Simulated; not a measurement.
# Decaying states in the gap of Cs2S, part 3 of 3

Aim: the decay constants that govern tunnelling through Cs2S.

PBE DFT, plane waves, PAW files (the session's first sound run).

So far, gap on path (eV): step 2 (band edges, PBE) 2.07; step 5 (PBEsol) 1.94.

## (7) The same cell, other settings (continued)

Level of this step: PBE DFT, plane waves, PAW files; complex bands by layer matching along the plane's normal; changed: magnetization = {"spin_polarized": true}, scf.n_extra_bands = 4, hamiltonian.xc = "revpbe".

Spin dn, k parallel (0.5, 0); values up to 1.5 1/Å, a degenerate pair printed once or twice; energies at which all values exceed this have no row. Table of Im kz of the slowest decaying states by energy, zero at the highest filled level on the SCF mesh:

```tsv
energy (eV)	decay 1 (Å⁻¹)	decay 2 (Å⁻¹)	decay 3 (Å⁻¹)	decay 4 (Å⁻¹)
-1.0000	0.328	0.357	0.637	0.682
-0.7600	0.195	0.241	0.570	0.644
-0.5200	0.168	0.461	0.603	0.785
-0.2800	0.107	0.165	0.563	0.744
-0.0400	0.196	0.284	0.326	0.529
0.2800	0.273	0.369	0.430	0.491
0.5200	0.299	0.371	0.466	0.480
0.7600	0.314	0.376	0.442	0.502
1.0000	0.319	0.379	0.420	0.512
1.2400	0.318	0.379	0.399	0.512
1.4800	0.308	0.377	0.381	0.506
1.7200	0.289	0.365	0.372	0.495
1.9600	0.260	0.351	0.366	0.479
2.2800	0.207	0.332	0.355	0.451
2.5200	0.148	0.315	0.344	0.423
2.7600	0.296	0.334	0.388	0.442
3.0000	0.272	0.333	0.400	0.469
```

The least decay constant is 0.220 Å⁻¹ against 0.207 Å⁻¹ in the twin: a change of +6 %, at 2.0 times the CPU time.

## (8) A repeat with changed settings

This step: PBE DFT, plane waves, PAW files; complex bands by layer matching along the plane's normal; changed: scf.algorithm = "direct_min", basis.ecutwfc = "350 eV", accuracy = "high".

This run repeats an earlier one, its twin (the complex run, plane (001)), with three settings changed (scf.algorithm, basis.ecutwfc, accuracy; files written aside). It is meant to test whether the numerical route changes the result or only the time, whether the cutoff is converged and how the run responds. Where the input is shown as a difference, that is against the step before, not the twin.

The input, input.yaml:

```yaml
crystal:
  lattice:
    - [5.8471843766, 0.0, 0.0]
    - [2.9235921883, 5.0638102107, 0.0]
    - [0.0, 0.0, 8.223496]
  atoms:
    - { symbol: Cs, position: [0.0, 0.0, 0.5] }
    - { symbol: Cs, position: [0.0, 0.0, 0.0] }
    - { symbol: Cs, position: [0.3333333333, 0.3333333333, 0.25] }
    - { symbol: Cs, position: [0.6666666667, 0.6666666667, 0.75] }
    - { symbol: S, position: [0.6666666667, 0.6666666667, 0.25] }
    - { symbol: S, position: [0.3333333333, 0.3333333333, 0.75] }
kpoints:
  mp_grid: { grid: [5, 5, 3] }
scf:
  occupations: { method: fixed }
  algorithm: direct_min
hamiltonian:
  xc: pbe
output:
  eigenvalues: true
  transmission:
    leads: [[0, 0]]
    kpoints: [[0.0, 0.0], [0.3333, -0.3333], [0.5, 0.0]]
    e_range: [-1.0, 3.07]
    de: 0.08
basis:
  ecutwfc: "350 eV"
accuracy: high
```

Command:

```
$ dft run input.yaml --threads 2 --pin off --max-ram 4096MiB --backend cpu --events-out ev --progress --plain --runs-dir out
```

Numbers of over 12 decimals in the logs are rounded to 6 here.

The program printed:

```text
Warning: basis.ecutwfc = 350 eV is below the records' recommended 420 eV, and the density's cutoff is lower with it unless basis.ecutrho_ratio is high enough to keep the records' density cutoff: compare with a run at a higher cutoff
[...]
davidson cushion auto → on  (no smearing: the cushion is to keep the highest requested band from converging to the state above it; pin scf.eigensolver.cushion to override)
Crystal: 6 atoms, lattice volume = 243.490 Å³
Basis set: ecut = 350 eV, 3631 PW (Γ)
Bands: 30, of which v1, the nominal top of the filled ones, is band 24 counted from 1 (23 counted from 0)
Symmetry: 24 space group operations
[...]
k-points: 10 of 75
[...]
SCF iter   1: F=—  HF=-24492.787828 eV  |F-HF|=—  |Δ(HF+E_count)|=         —  Δρ=5.20e-4  dr2=1.26e-3  ethr=1.77e-3  ⟨swp⟩=13.6  Hψ=1622  notcnv=0
[...]
SCF iter   4: F=—  HF=-24492.794297 eV  |F-HF|=—  |Δ(HF+E_count)|=   1.24e-4  Δρ=7.83e-6  dr2=2.04e-7  ethr=2.07e-10  ⟨swp⟩=8.4  Hψ=2408  notcnv=0  defer=28
eigensolver tolerance schedule calibrated: the retry pair's looser diagonalisation under-reported the residual by θ = 0.51 (0.14/decade); ethr = c·dr2/N_el runs at the constant in force after the calibration composes with the one it found (an armed cap, an earlier calibration), c = 5.1e-2
SCF iter   5: F=-24492.794297 eV  HF=-24492.794297 eV  |F-HF|=1.02e-8  |Δ(HF+E_count)|=   7.28e-8  Δρ=1.84e-6  dr2=1.26e-8  ethr=2.07e-10  ⟨swp⟩=5.2  Hψ=1021  notcnv=0  defer=6
SCF 1 converged in 5 iterations: F = -24492.794297 eV  dr2 = 1.26e-8
[...]
transmission: 10 of 30 steps passed
transmission: 20 of 30 steps passed
transmission: 30 of 30 steps passed
SCF converged after 5 iterations
Stability not checked: this state was not tested for a lower state beside it, because a direct minimisation reached the state, and no test of it is asked (direct_minimisation; see scf.lower_state_search)
Free energy (F): -24492.794297 eV
[...]
Internal energy: -24492.794297 eV  (E = F + TS)
E sigma→0 (E₀):  -24492.794297 eV
Fermi energy:    5.018219 eV
[...]
--- Band table (eV; the first three rows and the last of 10) ---
  k-point 0: bands = [... 20 lower, 4.5528, 4.6861, 4.6861, 4.9860, 7.1783, 7.5731, 8.0618, 8.0618, ... 2 higher]
  k-point 1: bands = [... 20 lower, 4.4909, 4.5730, 4.5730, 4.6569, 7.8961, 8.4391, 8.4391, 8.4673, ... 2 higher]
  k-point 2: bands = [... 20 lower, 4.5011, 4.5894, 4.7700, 4.8623, 7.6818, 7.9008, 8.3397, 8.5658, ... 2 higher]
  k-point 9: bands = [... 20 lower, 4.5382, 4.5829, 4.9007, 4.9748, 8.2709, 8.6456, 9.1227, 9.1315, ... 2 higher]
--- Transmission ---
  basis      : 211 plane waves across, 10 finite elements along
  points     : 3, as listed
[...]
crystal 0  : Cs4S2, at the sites [0, 0], period 8.2235 Å: whole cells are its period
[...]
channels       : 0.000000e0 a spin
[...]
slowest decay  : 0.2075 /Å at (0.0000, 0.0000)
```

The job ended after 1.8 min (2 threads of Arm Neoverse N1, shared host; peak memory 0.82 GiB; 3.2 min of CPU time).

This number moved little. The least decay constant is 0.207 Å⁻¹ against 0.207 Å⁻¹ in the twin: no change within 1 %, at 0.67 times the CPU time.

Side by side:

```tsv
quantity	this run	sound run	difference
free energy (eV)	-24492.79	-24492.80	0.00407
Fermi energy (eV)	5.0182	5.0181	1.0e-4
gap on the k-mesh (eV)	2.1601	2.1600	6.4e-5
level to which the leads are filled (eV from the Fermi level)	1.0800	1.0800	3.2e-5
```

## (9) What came out

| Quantity | Value |
| --- | --- |
| band gap | 2.07 eV |
| least decay constant at mid-gap, normal to (001) | 0.207 Å⁻¹ |
| least decay constant on a mesh, normal to (001) | 0.208 Å⁻¹ |
| least decay constant, PBEsol | 0.198 Å⁻¹ |

In words: With PBE, the slowest decay at the wavevectors tried is κ = 0.207 Å⁻¹, normal to (001). Through such a film the transmission near mid-gap falls as exp(−2κd), a factor of ten every 5.5 Å. A free electron under a barrier of half the gap would need a mass of 0.16 mₑ to decay at this rate. With PBEsol the gap goes from 2.07 to 1.94 eV and the decay constant, over the first 2 listed wavevectors, from 0.208 to 0.198 Å⁻¹. A semilocal functional narrows gaps, so real decay constants are likely larger.

[Logs are printed without paths, hosts, clocks, repeated set-up lines and the standing remarks that a program may print on its own settings, such as how far it seeks lower states.]

[Hosts, paths, dates, database ids (printed as entryN), source tags and the programs' standing remarks are cut or masked in the printed files.]
